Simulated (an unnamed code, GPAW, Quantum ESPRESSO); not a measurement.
# Monolayer T-SnS2: surface electronic structure, part 5 of 9

Aim: the bands that angle-resolved photoemission would see on monolayer T-SnS2, and the vacuum level. Spin–orbit coupling is left out of the bands unless a step names it.

unnamed code, Quantum ESPRESSO 7.5 and GPAW 26.7.0; DFT, LDA, plane-wave PAW, default files, scalar-relativistic (the session's first sound run).

So far. Step 4 (Bands by layer): The largest force component on a free atom is 0.087 eV/Å. The relaxation held a dispersion term that this run leaves out, so the two needn't agree; the term doesn't enter the levels.

## (8) Projected DOS and spectra

Level of this step: DFT, LDA, plane waves, ultrasoft GBRV pseudopotentials, scalar-relativistic (Quantum ESPRESSO).

projwfc.x splits the states by atom and shell, which the spectra need, since each shell has its own cross section.

projwfc.in reads:

```
&projwfc
  prefix = 'pes'
  outdir = './tmp'
  filpdos = 'pes'
  ngauss = 0
  degauss = 0.00882
  DeltaE = 0.05
  Emin = -32.23
  Emax = 9.77
/
```

On the command line:

```bash
> OMP_NUM_THREADS=1 mpirun -n 8 projwfc.x -in projwfc.in > projwfc.out
```

What it wrote:

```text
[banner, memory and clock lines left out]
Program PROJWFC v.7.5 starts

          URL

     ./tmp/pes.save/

     IMPORTANT: XC functional enforced from input :
     Exchange-correlation= PZ
                           (   1   1   0   0   0   0   0)
     Any further DFT definition will be discarded
     Please, verify this is what you really want

     negative rho (up, down):  4.509E-05 0.000E+00

     Gaussian broadening (read from input): ngauss,degauss=   0    0.008820

     Calling projwave ....
     one sub-group per band group will be used

     linear algebra parallelized on   4 procs

  Problem Sizes
  natomwfc =           17
  nx       =            9
  nbnd     =           21
  nkstot   =           19
  npwx     =          795
  nkb      =           54

     Atomic states used for projection
     (read from pseudopotential files):

     state #   1: atom   1 (S  ), wfc  1 (l=0 m= 1)
     state #   2: atom   1 (S  ), wfc  2 (l=1 m= 1)
     state #   3: atom   1 (S  ), wfc  2 (l=1 m= 2)
     state #   4: atom   1 (S  ), wfc  2 (l=1 m= 3)
     state #   5: atom   2 (Sn ), wfc  1 (l=2 m= 1)
     state #   6: atom   2 (Sn ), wfc  1 (l=2 m= 2)
     state #   7: atom   2 (Sn ), wfc  1 (l=2 m= 3)
     state #   8: atom   2 (Sn ), wfc  1 (l=2 m= 4)
     state #   9: atom   2 (Sn ), wfc  1 (l=2 m= 5)
     state #  10: atom   2 (Sn ), wfc  2 (l=0 m= 1)
     state #  11: atom   2 (Sn ), wfc  3 (l=1 m= 1)
     state #  12: atom   2 (Sn ), wfc  3 (l=1 m= 2)
     state #  13: atom   2 (Sn ), wfc  3 (l=1 m= 3)
     state #  14: atom   3 (S  ), wfc  1 (l=0 m= 1)
     state #  15: atom   3 (S  ), wfc  2 (l=1 m= 1)
     state #  16: atom   3 (S  ), wfc  2 (l=1 m= 2)
     state #  17: atom   3 (S  ), wfc  2 (l=1 m= 3)

 k =   0.0000000000  0.0000000000  0.0000000000
==== e(   1) =   -23.41738 eV ====
     psi = 0.378*[#   8]+0.378*[#   9]+0.119*[#   6]+0.119*[#   7]+0.001*[#   3]
          +0.001*[#   4]+0.001*[#  16]+0.001*[#  17]
    |psi|^2 = 1.000
==== e(   2) =   -23.41738 eV ====
     psi = 0.378*[#   8]+0.378*[#   9]+0.119*[#   6]+0.119*[#   7]+0.001*[#   3]
          +0.001*[#   4]+0.001*[#  16]+0.001*[#  17]
    |psi|^2 = 1.000
==== e(   3) =   -23.37128 eV ====
     psi = 0.997*[#   5]+0.001*[#   2]+0.001*[#  15]
    |psi|^2 = 1.000
==== e(   4) =   -23.34394 eV ====
     psi = 0.379*[#   6]+0.379*[#   7]+0.120*[#   8]+0.120*[#   9]
    |psi|^2 = 1.000
==== e(   5) =   -23.34394 eV ====
     psi = 0.379*[#   6]+0.379*[#   7]+0.120*[#   8]+0.120*[#   9]
    |psi|^2 = 1.000
==== e(   6) =   -16.27952 eV ====
     psi = 0.322*[#  10]+0.313*[#   1]+0.313*[#  14]+0.024*[#   2]+0.024*[#  15]

    |psi|^2 = 0.997
==== e(   7) =   -14.36259 eV ====
     psi = 0.384*[#   1]+0.384*[#  14]+0.232*[#  11]
    |psi|^2 = 0.999
==== e(   8) =    -7.55804 eV ====
     psi = 0.239*[#   2]+0.239*[#  15]+0.226*[#  10]+0.144*[#   1]+0.144*[#  14]
          +0.001*[#   5]
    |psi|^2 = 0.994
==== e(   9) =    -3.47942 eV ====
     psi = 0.490*[#   2]+0.490*[#  15]+0.010*[#  11]+0.002*[#   1]+0.002*[#  14]

    |psi|^2 = 0.993
==== e(  10) =    -3.32469 eV ====
     psi = 0.205*[#   3]+0.205*[#   4]+0.205*[#  16]+0.205*[#  17]+0.086*[#  12]
          +0.086*[#  13]
    |psi|^2 = 0.991
==== e(  11) =    -3.32469 eV ====
     psi = 0.205*[#   3]+0.205*[#   4]+0.205*[#  16]+0.205*[#  17]+0.086*[#  12]
          +0.086*[#  13]
    |psi|^2 = 0.991
==== e(  12) =    -2.90420 eV ====
     psi = 0.244*[#   3]+0.244*[#   4]+0.244*[#  16]+0.244*[#  17]+0.002*[#   8]
          +0.002*[#   9]
    |psi|^2 = 0.982
==== e(  13) =    -2.90420 eV ====
     psi = 0.244*[#   3]+0.244*[#   4]+0.244*[#  16]+0.244*[#  17]+0.002*[#   8]
          +0.002*[#   9]
    |psi|^2 = 0.982
==== e(  14) =    -0.48168 eV ====
     psi = 0.433*[#  10]+0.210*[#   2]+0.210*[#  15]+0.040*[#   1]+0.040*[#  14]

    |psi|^2 = 0.934
==== e(  15) =     0.81930 eV ====
     psi = 0.686*[#  11]+0.103*[#   1]+0.103*[#  14]+0.004*[#   2]+0.004*[#  15]

    |psi|^2 = 0.901
==== e(  16) =     2.50082 eV ====
     psi = 0.374*[#  12]+0.374*[#  13]+0.042*[#   3]+0.042*[#   4]+0.042*[#  16]
          +0.042*[#  17]
    |psi|^2 = 0.915
[...]
psi = 0.374*[#  12]+0.374*[#  13]+0.042*[#   3]+0.042*[#   4]+0.042*[#  16]
          +0.042*[#  17]
[...]
psi = 0.002*[#  10]
[...]
psi = 0.007*[#  11]
[...]
psi = 0.008*[#  11]
[...]
k =   0.0000000000  0.0962250448  0.0000000000
[...]
psi = 0.363*[#   8]+0.363*[#   9]+0.133*[#   6]+0.133*[#   7]+0.002*[#   5]
          +0.001*[#   3]+0.001*[#   4]+0.001*[#  16]+0.001*[#  17]
[...]
psi = 0.362*[#   8]+0.362*[#   9]+0.135*[#   6]+0.135*[#   7]+0.001*[#   3]
          +0.001*[#   4]+0.001*[#  16]+0.001*[#  17]
[...]
psi = 0.993*[#   5]+0.002*[#   6]+0.002*[#   7]+0.001*[#   2]+0.001*[#  15]

[...]
psi = 0.363*[#   6]+0.363*[#   7]+0.136*[#   8]+0.136*[#   9]
[...]
+0.010*[#  12]+0.010*[#  13]+0.001*[#   3]+0.001*[#   4]+0.001*[#  16]
          +0.001*[#  17]
[...]
psi = 0.388*[#   1]+0.388*[#  14]+0.221*[#  11]
[...]
+0.003*[#   3]+0.003*[#   4]+0.003*[#  16]+0.003*[#  17]+0.001*[#   5]

[...]
+0.082*[#  13]+0.049*[#   2]+0.049*[#  15]+0.023*[#  10]+0.006*[#  11]
          +0.002*[#   1]+0.002*[#  14]
[...]
+0.091*[#  13]
[...]
+0.012*[#  17]+0.006*[#  11]+0.003*[#  12]+0.003*[#  13]+0.002*[#  10]
          +0.001*[#   1]+0.001*[#  14]
[...]
+0.023*[#   2]+0.023*[#  15]+0.012*[#   1]+0.012*[#  14]+0.006*[#  10]
          +0.002*[#  12]+0.002*[#  13]+0.001*[#   8]+0.001*[#   9]
[...]
+0.003*[#  13]+0.001*[#   8]+0.001*[#   9]
[...]
+0.034*[#  16]+0.034*[#  17]+0.030*[#   1]+0.030*[#  14]
[...]
+0.017*[#  16]+0.017*[#  17]+0.012*[#  12]+0.012*[#  13]+0.005*[#   2]
          +0.005*[#  15]
[...]
+0.037*[#  17]+0.015*[#  11]+0.010*[#   1]+0.010*[#  14]+0.009*[#   2]
          +0.009*[#  15]
[...]
+0.046*[#  17]
[...]
psi = 0.007*[#  12]+0.007*[#  13]+0.001*[#  11]+0.001*[#  10]
[...]
psi = 0.003*[#  12]+0.003*[#  13]
[...]
psi = 0.011*[#  11]+0.001*[#   1]+0.001*[#  14]
[...]
k =   0.0000000000  0.1924500897  0.0000000000
[...]
psi = 0.424*[#   8]+0.424*[#   9]+0.076*[#   6]+0.076*[#   7]
[...]
+0.003*[#   9]+0.003*[#   2]+0.003*[#  15]
[...]
+0.028*[#   2]+0.028*[#  15]+0.004*[#   1]+0.004*[#  14]
[...]
psi = 0.009*[#  10]
[...]
psi = 0.008*[#  10]
[...]
k =   0.0833333333  0.1443375673  0.0000000000
[...]
+0.001*[#   3]+0.001*[#   4]+0.001*[#  16]+0.001*[#  17]
[...]
psi = 0.959*[#   5]+0.019*[#   6]+0.019*[#   7]
[...]
psi = 0.339*[#   6]+0.339*[#   7]+0.161*[#   8]+0.161*[#   9]
[...]
psi = 0.396*[#   1]+0.396*[#  14]+0.201*[#  11]
[...]
+0.011*[#   3]+0.011*[#   4]+0.011*[#  16]+0.011*[#  17]
[...]
+0.095*[#  13]+0.090*[#   2]+0.090*[#  15]+0.039*[#  10]
[...]
+0.010*[#  14]+0.001*[#   8]+0.001*[#   9]
[...]
+0.031*[#  16]+0.031*[#  17]+0.010*[#   1]+0.010*[#  14]
[...]
psi = 0.007*[#  12]+0.007*[#  13]
[...]
k =   0.0833333333  0.2405626121  0.0000000000
[...]
+0.001*[#   6]+0.001*[#   7]+0.001*[#  14]
[...]
k =   0.0833333333  0.3367876570  0.0000000000
[...]
+0.003*[#  13]+0.001*[#   6]+0.001*[#   7]
[...]
k =   0.0833333333  0.4330127018  0.0000000000
[...]
psi = 0.005*[#  10]+0.002*[#  11]
[...]
k =   0.0833333333  0.5292377467  0.0000000000
[...]
k =   0.1666666667  0.2886751345  0.0000000000
[...]
psi = 0.263*[#   6]+0.263*[#   7]+0.236*[#   8]+0.236*[#   9]
[...]
psi = 0.002*[#   2]+0.002*[#  15]
[...]
k =   0.1666666667  0.3849001794  0.0000000000
[...]
k =   0.1666666667  0.4811252242  0.0000000000
[...]
+0.032*[#  17]+0.004*[#  10]
[...]
k =   0.1666666667  0.5773502691  0.0000000000
[...]
psi = 0.398*[#   8]+0.398*[#   9]+0.102*[#   6]+0.102*[#   7]
[...]
+0.005*[#   2]+0.005*[#  15]
[...]
+0.158*[#  15]+0.004*[#  11]+0.002*[#   6]+0.002*[#   7]
[...]
+0.002*[#  13]+0.002*[#  16]+0.002*[#  17]
[...]
k =   0.2500000000  0.4330127018  0.0000000000
[...]
+0.005*[#  14]+0.001*[#   2]+0.001*[#  15]
[...]
+0.002*[#   1]+0.002*[#  14]
[...]
psi = 0.295*[#   8]+0.295*[#   9]+0.204*[#   6]+0.204*[#   7]
[...]
+0.005*[#  17]+0.001*[#   8]+0.001*[#   9]
[...]
+0.144*[#  17]+0.007*[#  10]+0.002*[#   6]+0.002*[#   7]
[...]
+0.020*[#   2]+0.020*[#  15]+0.003*[#  12]+0.003*[#  13]
[...]
+0.001*[#  13]
[...]
psi = 0.003*[#  10]
[...]
+0.001*[#   4]+0.001*[#  14]+0.001*[#  16]+0.001*[#  17]
[...]
psi = 0.002*[#  10]
[...]
+0.005*[#  16]+0.005*[#  17]+0.003*[#   2]+0.003*[#  15]
[...]
k =   0.2500000000  0.5292377467  0.0000000000
[...]
+0.005*[#  14]+0.002*[#   5]+0.001*[#   2]+0.001*[#  15]
[...]
+0.002*[#  14]+0.002*[#   5]
[...]
+0.001*[#   9]
[...]
+0.002*[#   2]+0.002*[#  15]
[...]
+0.017*[#   1]+0.017*[#  14]+0.003*[#   2]+0.003*[#  15]
[...]
+0.020*[#  14]
[...]
+0.004*[#  10]
[...]
+0.021*[#  14]
[...]
+0.002*[#  10]+0.001*[#   6]+0.001*[#   7]
[...]
+0.001*[#   6]+0.001*[#   7]+0.001*[#  10]
[...]
+0.010*[#   2]+0.010*[#  15]
[...]
+0.014*[#  11]
[...]
+0.002*[#  15]
[...]
psi = 0.003*[#  10]
[...]
+0.002*[#  17]
[...]
+0.004*[#  16]+0.004*[#  17]+0.002*[#  10]
[...]
+0.002*[#   3]+0.002*[#   4]+0.002*[#  16]+0.002*[#  17]
[...]
k =   0.3333333333  0.5773502691  0.0000000000
[...]
+0.004*[#  14]+0.001*[#   2]+0.001*[#  15]
[...]
+0.004*[#  14]+0.001*[#   2]+0.001*[#  15]
[...]
psi = 0.346*[#   8]+0.346*[#   9]+0.153*[#   6]+0.153*[#   7]
[...]
psi = 0.346*[#   8]+0.346*[#   9]+0.153*[#   6]+0.153*[#   7]
[...]
psi = 1.000*[#   5]
[...]
+0.003*[#  15]+0.002*[#   6]+0.002*[#   7]+0.002*[#   8]+0.002*[#   9]

[...]
+0.003*[#  15]+0.002*[#   6]+0.002*[#   7]+0.002*[#   8]+0.002*[#   9]

[...]
+0.117*[#  17]+0.092*[#   2]+0.092*[#  15]+0.040*[#   1]+0.040*[#  14]

[...]
+0.117*[#  17]+0.092*[#   2]+0.092*[#  15]+0.040*[#   1]+0.040*[#  14]

[...]
psi = 0.355*[#  11]+0.160*[#   3]+0.160*[#   4]+0.160*[#  16]+0.160*[#  17]

[...]
psi = 0.312*[#   2]+0.312*[#  15]+0.088*[#   3]+0.088*[#   4]+0.088*[#  16]
          +0.088*[#  17]+0.004*[#  12]+0.004*[#  13]+0.003*[#   1]+0.003*[#  14]
          +0.001*[#   6]+0.001*[#   7]
[...]
psi = 0.312*[#   2]+0.312*[#  15]+0.088*[#   3]+0.088*[#   4]+0.088*[#  16]
          +0.088*[#  17]+0.004*[#  12]+0.004*[#  13]+0.003*[#   1]+0.003*[#  14]
          +0.001*[#   6]+0.001*[#   7]
[...]
==== e(  14) =    -0.00698 eV ====
     psi = 0.355*[#  10]+0.149*[#   3]+0.149*[#   4]+0.149*[#  16]+0.149*[#  17]

    |psi|^2 = 0.951
==== e(  15) =     3.53564 eV ====
     psi = 0.224*[#  12]+0.224*[#  13]+0.080*[#   2]+0.080*[#  15]+0.038*[#   3]
          +0.038*[#   4]+0.038*[#  16]+0.038*[#  17]+0.025*[#   1]+0.025*[#  14]

    |psi|^2 = 0.809
==== e(  16) =     3.53564 eV ====
     psi = 0.224*[#  12]+0.224*[#  13]+0.080*[#   2]+0.080*[#  15]+0.037*[#   3]
          +0.037*[#   4]+0.037*[#  16]+0.037*[#  17]+0.025*[#   1]+0.025*[#  14]

    |psi|^2 = 0.809
==== e(  17) =     4.76672 eV ====
     psi = 0.573*[#  11]+0.086*[#   3]+0.086*[#   4]+0.086*[#  16]+0.086*[#  17]

    |psi|^2 = 0.919
==== e(  18) =     5.55744 eV ====
     psi = 0.014*[#  10]+0.002*[#   3]+0.002*[#   4]+0.002*[#  16]+0.002*[#  17]

    |psi|^2 = 0.021
==== e(  19) =     6.23326 eV ====
     psi = 0.003*[#  12]+0.003*[#  13]
    |psi|^2 = 0.011
==== e(  20) =     6.23329 eV ====
     psi = 0.003*[#  12]+0.003*[#  13]
    |psi|^2 = 0.011
==== e(  21) =     6.58307 eV ====
     psi = 0.013*[#  11]
    |psi|^2 = 0.014

Lowdin Charges:

     Atom #   1: total charge =   6.3300, s =  1.8232,
     Atom #   1: total charge =   6.3300, p =  4.5069, pz=  1.6271, px=  1.4399, py=  1.4399,
     Atom #   1: total charge =   6.3300, d =  0.0000, dz2=  0.0000, dxz=  0.0000, dyz=  0.0000, dx2-y2=  0.0000, dxy=  0.0000,
     Atom #   2: total charge =  13.2182, s =  1.1965,
     Atom #   2: total charge =  13.2182, p =  2.0243, pz=  0.6636, px=  0.6804, py=  0.6804,
     Atom #   2: total charge =  13.2182, d =  9.9974, dz2=  1.9996, dxz=  1.9995, dyz=  1.9995, dx2-y2=  1.9994, dxy=  1.9994,
     Atom #   3: total charge =   6.3300, s =  1.8232,
     Atom #   3: total charge =   6.3300, p =  4.5069, pz=  1.6271, px=  1.4399, py=  1.4399,
     Atom #   3: total charge =   6.3300, d =  0.0000, dz2=  0.0000, dxz=  0.0000, dyz=  0.0000, dx2-y2=  0.0000, dxy=  0.0000,
     Spilling Parameter:   0.0047
```

Numbers from this step:

```
gap from the DOS mesh                          : 1.521 eV
share of occupied states in no projected shell : 0.0045 of the occupied states in the window
```

Simulated valence spectra by photon energy, shown to 13 eV, since a deeper line would dwarf them at some energies; the 100 % can be that line's tail at the edge; this run's widths, added to any smearing of the DOS itself: Gaussian 0.3 eV, Lorentzian 0.1 eV plus 0.08 an eV of depth. Intensity against binding energy, zero at the valence-band maximum; values in % of the maximum within 13 eV:

| binding energy (eV) | 21.2 eV | 40.8 eV | 100 eV | 1486.7 eV | 5414.7 eV |
| --- | --- | --- | --- | --- | --- |
| -1 | 1.37 | 2.51 | 1.61 | 2.67 | 1.40 |
| 0 | 46.4 | 45.4 | 46.6 | 34.7 | 10.2 |
| 1 | 36.6 | 38.5 | 35.9 | 31.5 | 14.3 |
| 2 | 38.6 | 46.6 | 35.8 | 41.6 | 27.8 |
| 3 | 24.7 | 32.6 | 22.3 | 30.9 | 23.3 |
| 4 | 21.2 | 30.2 | 19.1 | 29.7 | 24.1 |
| 5 | 6.32 | 21.2 | 10.4 | 25.2 | 29.2 |
| 6 | 5.14 | 19.0 | 9.25 | 26.1 | 34.3 |
| 7 | 5.35 | 18.2 | 9.37 | 27.6 | 38.6 |
| 8 | 0.882 | 7.88 | 2.80 | 10.1 | 9.65 |
| 9 | 0.373 | 10.7 | 3.18 | 12.3 | 10.5 |
| 10 | - | 26.6 | 7.62 | 27.9 | 26.0 |
| 11 | - | 98.3 | 28.1 | 98.3 | 98.1 |
| 12 | - | 62.6 | 17.9 | 65.3 | 65.5 |

Spectra as before, but with a recipe of its own (widths, and in some runs the light), which changes peak heights and what is resolved: Gaussian 0.3 eV, Lorentzian 0.1 eV plus 0.08 times the binding energy, linear light, analyser at 10°, emission 60° from the normal, Fermi edge at 300 K; some photon energies differ too.

(Continued in part 6 of 9.)

[Logs are printed without paths, hosts, clocks, repeated set-up lines and the standing remarks that a program may print on its own settings, such as how far it seeks lower states.]

[Hosts, paths, dates, database ids (printed as entryN), source tags and the programs' standing remarks are cut or masked in the printed files.]

[Maps of the electrostatic potential energy from the unnamed code leave out the sawtooth potential of an applied field or a dipole correction, so their vacuum need not be flat; work functions include it.]
